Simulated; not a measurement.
# Generalised stacking fault on (110) of BePd (80 atoms): cost and accuracy of settings, part 2 of 3

One fixed geometry of generalised stacking fault on (110) of BePd (80 atoms) is solved on a ladder of settings. A setting counts as converged where the r.m.s. difference of forces stays under 1 % of the r.m.s. force.

Kohn-Sham DFT, PBE, PAW (set soft_2), plane waves.

The cell: 40 Be and 40 Pd. The cell is under 6 Å thick along one periodic direction. The host structure and its lattice constant were typed by rule, without a check against the phase diagram.

So far. Step 3 (Support functions low): Forces differ from the reference by 0.62 meV/Å r.m.s., 0.20 % of their size, well within a tolerance of 1 %; the energy by -1.6 meV/atom and the pressure by +0.023 GPa. Step 4 (Functional RPBE): Forces differ from the reference by 6.7 meV/Å r.m.s., 2.2 % of their size; the pressure by +3.8 GPa.

**5. Γ point alone**

Dropping to Γ tests how far the cell itself samples the zone.

This step: Kohn-Sham DFT, PBE, PAW (set soft_2), plane waves.

The input, input.yaml:

```yaml
crystal:
  lattice:
    - [5.626, 0.0, 0.0]
    - [0.0, 7.95637, 0.0]
    - [2.10975, 0.0, 19.89091]
  atoms:
    [... the 80 atom lines of step 2 ...]
kpoints:
  mp_grid: { grid: [1, 1, 1] }
hamiltonian:
  xc: pbe
scf:
  occupations: { method: methfessel_paxton, width: 0.15 }
output:
  forces: true
  stress: true
  populations: intrinsic
  dos:
    method: { smearing: { sigma: 0.15 } }
    de: 0.1
    projected: { site_lists: { Be: [Be], Pd: [Pd] } }
  eigenvalues: true
```

On the command line:

```bash
> dft run input.yaml --threads 4 --pin off --max-ram 8192MiB --backend cpu --events-out ev --progress --plain --runs-dir out
```

Numbers of over 12 decimals in the logs are rounded to 6 here.

What it wrote:

```text
[...]
Crystal: 80 atoms, lattice volume = 890.368 Å³
Basis set: ecut = 420 eV, 17373 PW (Γ), exchange–correlation on 80×108×270 points (8 copies of the dense FFT grid, shifted against one another)
Bands: 480, of which v1, the nominal top of the filled ones, is band 400 counted from 1 (399 counted from 0)
Symmetry: 1 space group operations
[...]
k-points: 1
[...]
SCF iter   1: F=—  HF=-282646.080876 eV  |F-HF|=—  |Δ(HF+E_count)|=         —  Δρ=1.94e-2  dr2=5.38e0  ethr=1.77e-3  ⟨swp⟩=5.0  Hψ=1705  notcnv=0  defer=10
[...]
SCF iter   9: F=-282645.301249 eV  HF=-282645.301249 eV  |F-HF|=2.37e-8  |Δ(HF+E_count)|=   3.33e-8  S|Δr|=    0.00e0  Δρ=1.28e-6  dr2=2.81e-8  ethr=1.25e-11  ⟨swp⟩=9.0  Hψ=2134  notcnv=0
SCF 1 converged in 9 iterations: F = -282645.301249 eV  dr2 = 2.81e-8
[...]
SCF converged after 9 iterations
[...]
Free energy (F): -282645.301249 eV
[...]
Internal energy: -282645.398975 eV  (E = F + TS)
E sigma→0 (E₀):  -282645.325681 eV
Entropy (-TS):   0.097725 eV (1.222 meV/atom)
Fermi energy:    16.674139 eV
[...]
--- Forces (eV/Å), atoms counted from 1 ---
  atom   1  Be    -0.51450579    -0.03635372    -1.09406307
  atom   2  Pd    -0.06615088    -0.01116539     0.33981489
  atom   3  Be    -0.57931310     0.08890642    -1.47131227
  atom   4  Pd    -0.14270702     0.03740408     0.10572259
  atom   5  Be    -0.38537460    -0.13030449    -1.04205546
  atom   6  Pd    -0.05962281    -0.20513152     0.22623478
  atom   7  Be    -0.55091989    -0.03575033    -1.28328075
  atom   8  Pd    -0.18239940    -0.19171732    -0.01422181
  atom   9  Be     0.55031700     0.05710086     1.23163868
  atom  10  Pd     0.06093744     0.00592761    -0.30508402
  atom  11  Be     0.50335355     0.10287259     1.11172552
  atom  12  Pd    -0.05500215    -0.09564305    -0.28986150
  atom  13  Be     0.08286670     0.00876764     0.33940139
  atom  14  Pd     0.15788681    -0.02672669     0.06700445
[...]
atom  79  Be    -0.21803577    -0.06837225    -0.22379448
  atom  80  Pd     0.29982650     0.09183212    -0.03653039
  max |Σ_I F_I| component: 2.28e-5 eV/Å
--- Stress (GPa, compression-positive) ---
       16.344151      -0.002343       1.347049
       -0.002343      -0.266230       0.026280
        1.347049       0.026280       4.967886
  P = ⅓ Tr σ = 7.0153 GPa (70.153 kbar)
--- Band table (eV) ---
[...]
--- intrinsic populations: 80 sites ---
  site symbol       q [e]
     0     Be      1.2838
     1     Pd     18.8691
     2     Be      1.2010
[...]
79     Pd     18.8543
  spilling = 0.002500 (of n_electrons = 800.000000)
```

Wall time 12 s (4 threads of Intel Xeon Platinum 8259CL at 2.50GHz (Skylake/Cascade Lake), shared host); peak memory 1.5 GiB.

Forces differ from the reference by 178 meV/Å r.m.s., 58 % of their size, far over a tolerance of 1 %; the energy by +287 meV/atom and the pressure by +2.8 GPa. The setting is coarser than the default on purpose.

**6. Cutoff 350 eV**

A lower cutoff means fewer plane waves; the question is what that does to the forces. It goes from 420 to 350 eV.

input.yaml, the sections that differ from step 5:

```yaml
kpoints:
  mp_grid: { grid: [4, 3, 1] }
output:
  forces: true
  stress: true
  populations: true
  dos:
    method: { smearing: { sigma: 0.08 } }
    de: 0.1
    projected: { site_lists: { Be: [Be], Pd: [Pd] } }
  eigenvalues: true
basis:
  ecutwfc: "350 eV"
# crystal, hamiltonian, scf: as in step 5
```

What it wrote:

```text
Warning: basis.ecutwfc = 350 eV is below the records' recommended 420 eV, and the density's cutoff is lower with it unless basis.ecutrho_ratio is high enough to keep the records' density cutoff: compare with a run at a higher cutoff
[...]
Crystal: 80 atoms, lattice volume = 890.368 Å³
Basis set: ecut = 350 eV, 13257 PW (Γ), exchange–correlation on 72×100×250 points (8 copies of the dense FFT grid, shifted against one another)
Bands: 480, of which v1, the nominal top of the filled ones, is band 400 counted from 1 (399 counted from 0)
Symmetry: 1 space group operations
[...]
k-points: 7 of 12 (time reversal used)
[...]
SCF iter   1: F=—  HF=-282667.817946 eV  |F-HF|=—  |Δ(HF+E_count)|=         —  Δρ=3.20e-3  dr2=1.11e-1  ethr=1.77e-3  ⟨swp⟩=5.0  Hψ=12102  notcnv=0  defer=123
[...]
SCF iter   8: F=—  HF=-282667.809682 eV  |F-HF|=—  |Δ(HF+E_count)|=   3.66e-8  S|Δr|=    0.00e0  Δρ=1.31e-6  dr2=1.59e-7  ethr=1.11e-10  ⟨swp⟩=1.9  Hψ=2963  notcnv=0  defer=128
SCF iter   9: F=-282667.809682 eV  HF=-282667.809682 eV  |F-HF|=1.01e-8  |Δ(HF+E_count)|=   2.04e-9  S|Δr|=    0.00e0  Δρ=6.33e-7  dr2=1.07e-8  ethr=1.25e-11  ⟨swp⟩=9.4  Hψ=12718  notcnv=0
SCF 1 converged in 9 iterations: F = -282667.809682 eV  dr2 = 1.07e-8
[...]
SCF converged after 9 iterations
[...]
Free energy (F): -282667.809682 eV
[...]
Internal energy: -282667.768337 eV  (E = F + TS)
E sigma→0 (E₀):  -282667.799346 eV
Entropy (-TS):   -0.041345 eV (-0.517 meV/atom)
Fermi energy:    16.925802 eV
[...]
Σ components = -282667.809682   (vs F -282667.809682, Δ=0.00e0)
--- Forces (eV/Å), atoms counted from 1 ---
  atom   1  Be    -0.63138091    -0.04389207    -1.14951262
  atom   2  Pd     0.60376443    -0.02766156     0.92953541
  atom   3  Be    -0.71516183     0.10516802    -1.48615957
  atom   4  Pd     0.49129959     0.05119128     0.57914910
[...]
atom  80  Pd    -0.36221190     0.10244287    -0.46419549
  max |Σ_I F_I| component: 7.10e-5 eV/Å
--- Stress (GPa, compression-positive) ---
        4.384830       0.004836       1.782410
        0.004836       2.542674       0.016094
        1.782410       0.016094       5.554123
  P = ⅓ Tr σ = 4.1605 GPa (41.605 kbar)
--- Band table (eV; the first three rows and the last of 7) ---
[...]
--- Löwdin populations: 80 sites ---
  site symbol       q [e]
     0     Be      1.4030
     1     Pd     17.6154
     2     Be      1.4046
[...]
79     Pd     17.6132
  spilling = 0.049745 (of n_electrons = 800.000000)
```

Elapsed: 1.9 min, on 4 threads; peak memory 5 GiB.

The program notes that the cutoff lies under the one recommended for these potentials.

Forces differ from the reference by 0.81 meV/Å r.m.s., 0.26 % of their size, well within a tolerance of 1 %; the energy by +5.8 meV/atom and the pressure by -0.043 GPa.

**7. Cutoff 200 eV**

The basis is cut, and this run measures the price in accuracy. It goes from 420 to 200 eV.

Edit input.yaml of step 6 so:

```diff
@@ -18,3 +18,3 @@
   dos:
-    method: { smearing: { sigma: 0.08 } }
+    method: { smearing: { sigma: 0.15 } }
     de: 0.1
@@ -23,2 +23,2 @@
 basis:
-  ecutwfc: "350 eV"
+  ecutwfc: "200 eV"
```

What it wrote:

```text
[...]
Crystal: 80 atoms, lattice volume = 890.368 Å³
Basis set: ecut = 200 eV, 5729 PW (Γ), exchange–correlation on 54×80×192 points (8 copies of the dense FFT grid, shifted against one another)
Bands: 480, of which v1, the nominal top of the filled ones, is band 400 counted from 1 (399 counted from 0)
Symmetry: 1 space group operations
[...]
k-points: 7 of 12 (time reversal used)
[...]
SCF iter   1: F=—  HF=-282229.237469 eV  |F-HF|=—  |Δ(HF+E_count)|=         —  Δρ=1.58e-1  dr2=1.35e2  ethr=1.77e-3  ⟨swp⟩=5.1  Hψ=12186  notcnv=0  defer=95
[...]
SCF iter  10: F=-282179.716620 eV  HF=-282179.716620 eV  |F-HF|=1.67e-8  |Δ(HF+E_count)|=   4.42e-7  S|Δr|=    0.00e0  Δρ=1.16e-6  dr2=2.31e-8  ethr=1.25e-11  ⟨swp⟩=9.1  Hψ=17113  notcnv=0
SCF 1 converged in 10 iterations: F = -282179.716620 eV  dr2 = 2.31e-8
[...]
SCF converged after 10 iterations
[...]
Free energy (F): -282179.716620 eV
[...]
Internal energy: -282179.642155 eV  (E = F + TS)
E sigma→0 (E₀):  -282179.698004 eV
Entropy (-TS):   -0.074464 eV (-0.931 meV/atom)
Fermi energy:    16.793218 eV
[...]
--- Forces (eV/Å), atoms counted from 1 ---
  atom   1  Be    -0.59338757    -0.01770317    -1.04414948
  atom   2  Pd     0.32656178     0.01016390     0.82424923
  atom   3  Be    -0.71292351     0.05657111    -1.44476151
  atom   4  Pd     0.12718220    -0.04868418     0.49819369
  atom   5  Be    -0.53577347    -0.06093003    -0.97358444
  atom   6  Pd     0.23642060    -0.00568873     0.69278799
  atom   7  Be    -0.64702962    -0.01967460    -1.26754095
  atom   8  Pd     0.14781795     0.00056777     0.43541701
  atom   9  Be     0.63427433     0.02390215     1.18859760
  atom  10  Pd    -0.02696982    -0.03607652     0.04223729
  atom  11  Be     0.60359112     0.04792941     1.07636830
  atom  12  Pd    -0.01392825     0.03280619     0.04240084
  atom  13  Be     0.09761783    -0.00123954     0.08812076
  atom  14  Pd    -0.02008480     0.03522184     0.01280350
[...]
atom  79  Be    -0.15597233    -0.03355422    -0.04357199
  atom  80  Pd    -0.13961954     0.01346503    -0.45297802
  max |Σ_I F_I| component: 7.87e-4 eV/Å
--- Stress (GPa, compression-positive) ---
        2.890628      -0.014900       1.581230
       -0.014900       2.311598      -0.014177
        1.581230      -0.014177       6.662802
  P = ⅓ Tr σ = 3.9550 GPa (39.550 kbar)
--- Band table (eV; the first three rows and the last of 7) ---
[...]
--- Löwdin populations: 80 sites ---
  site symbol       q [e]
     0     Be      1.3903
     1     Pd     17.6944
     2     Be      1.3917
[...]
79     Pd     17.6943
  spilling = 0.045993 (of n_electrons = 800.000000)
```

It took 68 s on 4 threads; peak memory 3.6 GiB.

Forces differ from the reference by 98 meV/Å r.m.s., 32 % of their size, far over a tolerance of 1 %; the energy by +6107 meV/atom and the pressure by -0.25 GPa. The setting is coarser than the default on purpose.

**8. All settings compared**

Differences are against the plane-wave reference (Kohn-Sham DFT, PBE, PAW (set soft_2), plane waves), whose r.m.s. force component is 0.307 eV/Å. Energies are set beside the reference only for runs with its functional, potentials and electron count. The program adds a Pulay correction for the finite basis to its stress, so pressure follows the cutoff otherwise than in a code without one. Times are for 4 threads of Intel Xeon Platinum 8259CL at 2.50GHz (Skylake/Cascade Lake), shared host. The reference's time includes the DOS, ELF and grids, which some other runs skip.

```
                  run  Δ force, r.m.s. (meV/Å)  share of r.m.s. force (%)  Δ energy (meV/atom)  Δ pressure (GPa)  cycles     time  host memory (GiB)
            reference                        -                          -                    -                 -       9  2.7 min                4.9
support functions low                    0.625                      0.203                -1.60            0.0228      14  3.8 min                2.9
      functional RPBE                     6.70                       2.18                    -              3.83       8  2.4 min                4.9
        Γ point alone                      178                       58.0                  287              2.81       9     12 s                1.5
        cutoff 350 eV                    0.805                      0.262                 5.79            -0.043       9  1.9 min                5.0
        cutoff 200 eV                     98.0                       31.9                 6107            -0.248      10     68 s                3.6
```

**9. What the reference run shows**

With the settings judged, the reference run is read for its physics.

Neighbours are counted within 2.98 Å (Be-Be), 2.72 Å (Be-Pd), 3.16 Å (Pd-Pd), cutoffs set anew for this text.

Length of the force by element and coordination:

```
element  coordination  atoms  mean length of the force (eV/Å)  spread   least   most
     Be           all     40                            0.352   0.520  0.0411   1.65
     Be            13      8                             1.38   0.133    1.21   1.65
     Be            14     32                           0.0945  0.0392  0.0411  0.242
     Pd           all     40                            0.284   0.302  0.0071   1.11
     Pd            13      8                            0.855   0.179   0.596   1.11
     Pd            14     32                            0.141  0.0622  0.0071  0.314
```

Density of states as counts of states in windows of 1 eV (from the Fermi level), total and the larger projections:

```
from (eV)  to (eV)  total  Pd d  Be s
      -18      -10    0.0   0.0   0.0
      -10       -9    2.5   0.0   2.3
       -9       -8    8.0   0.4   6.7
       -8       -7   14.2   3.2   9.2
       -7       -6   58.4  40.7  13.7
       -6       -5   88.1  78.7   3.3
       -5       -4   77.8  71.2   2.3
       -4       -3  107.1  98.6   4.3
       -3       -2   87.3  74.5   6.6
       -2       -1   21.5  12.4   3.7
       -1        0   15.2   4.2   2.0
        0        1   28.4   5.9   1.2
        1        2   19.3   2.3   0.9
        2        3   17.0   1.2   0.6
        3        4   10.3   0.4   0.1
        4        5   11.6   0.5   1.7
```

The stored curve holds about 480 of the 800 electrons; the rest, give or take the few that broadening carries across the Fermi level, lie in deeper levels below its range.

The levels nearest the highest filled one (over half full), pooled over k-points and spins:

```
level less the highest filled one (eV)  occupation
                               -0.0166        1.19
                               -0.0152        1.17
                               -0.0079        1.09
                               -0.0078        1.09
                               -0.0016        1.02
                                     0        1.00
                                0.0064        0.93
                                0.0127        0.86
                                0.0158       0.826
                                0.0162       0.821
                                0.0221       0.757
                                0.0223       0.753
```

Electrostatic potential energy in the ca plane at fractional y = 0.000, with atoms of Be and Pd within 0.2 Å of it. With pseudopotentials it is smooth inside the atoms' cores, unlike the true potential.

Ten even steps from '0' (-53 eV) to '9' (18 eV), each cell a mean:
```
99999999973258999899876799744689999984002699
99998789984358999999842589988999768997435899
99985347998789988899852489999998535899888998
78962004899999854479976799988998524799999985
46862003799999730148999998645799767899999985
25885335899999720037999997301479999997557997
57998778998889852258999997300279999984114799
89999999985468987789988898522479999983002699
99999999974258999999854689866799889985213799
99986568986468999999842489999998656898657899
99973125899889976789864589999998424799999997
67862004899999742258998899867898645899999985
25873114899999720037999998422589878998778986
35887557999999740137999997300379999985335898
68999999986679975468999998400379999973003799
```
Columns run along c (16.0 Å, from fractional 0.00 to 0.80 of the cell; values clipped at the 3rd and 97th percentile), rows up along a (5.6 Å). Atoms in or near the plane, at fractional coordinates: Pd at (0.10, 0.21), Be at (0.00, 0.12), Pd at (0.10, 0.71), Be at (0.20, 0.93), Pd at (0.30, 0.14), Be at (0.20, 0.42), Pd at (0.30, 0.64), Be at (0.40, 0.85), Pd at (0.50, 0.06), Be at (0.40, 0.35), Pd at (0.50, 0.56), Be at (0.60, 0.78), Pd at (0.70, 0.99), Be at (0.60, 0.27) and more.

(Part 2 of 3 ends here.)

[Logs are printed without paths, hosts, clocks, repeated set-up lines and the standing remarks that a program may print on its own settings, such as how far it seeks lower states.]

[Hosts, paths, dates, database ids (printed as entryN), source tags and the programs' standing remarks are cut or masked in the printed files.]
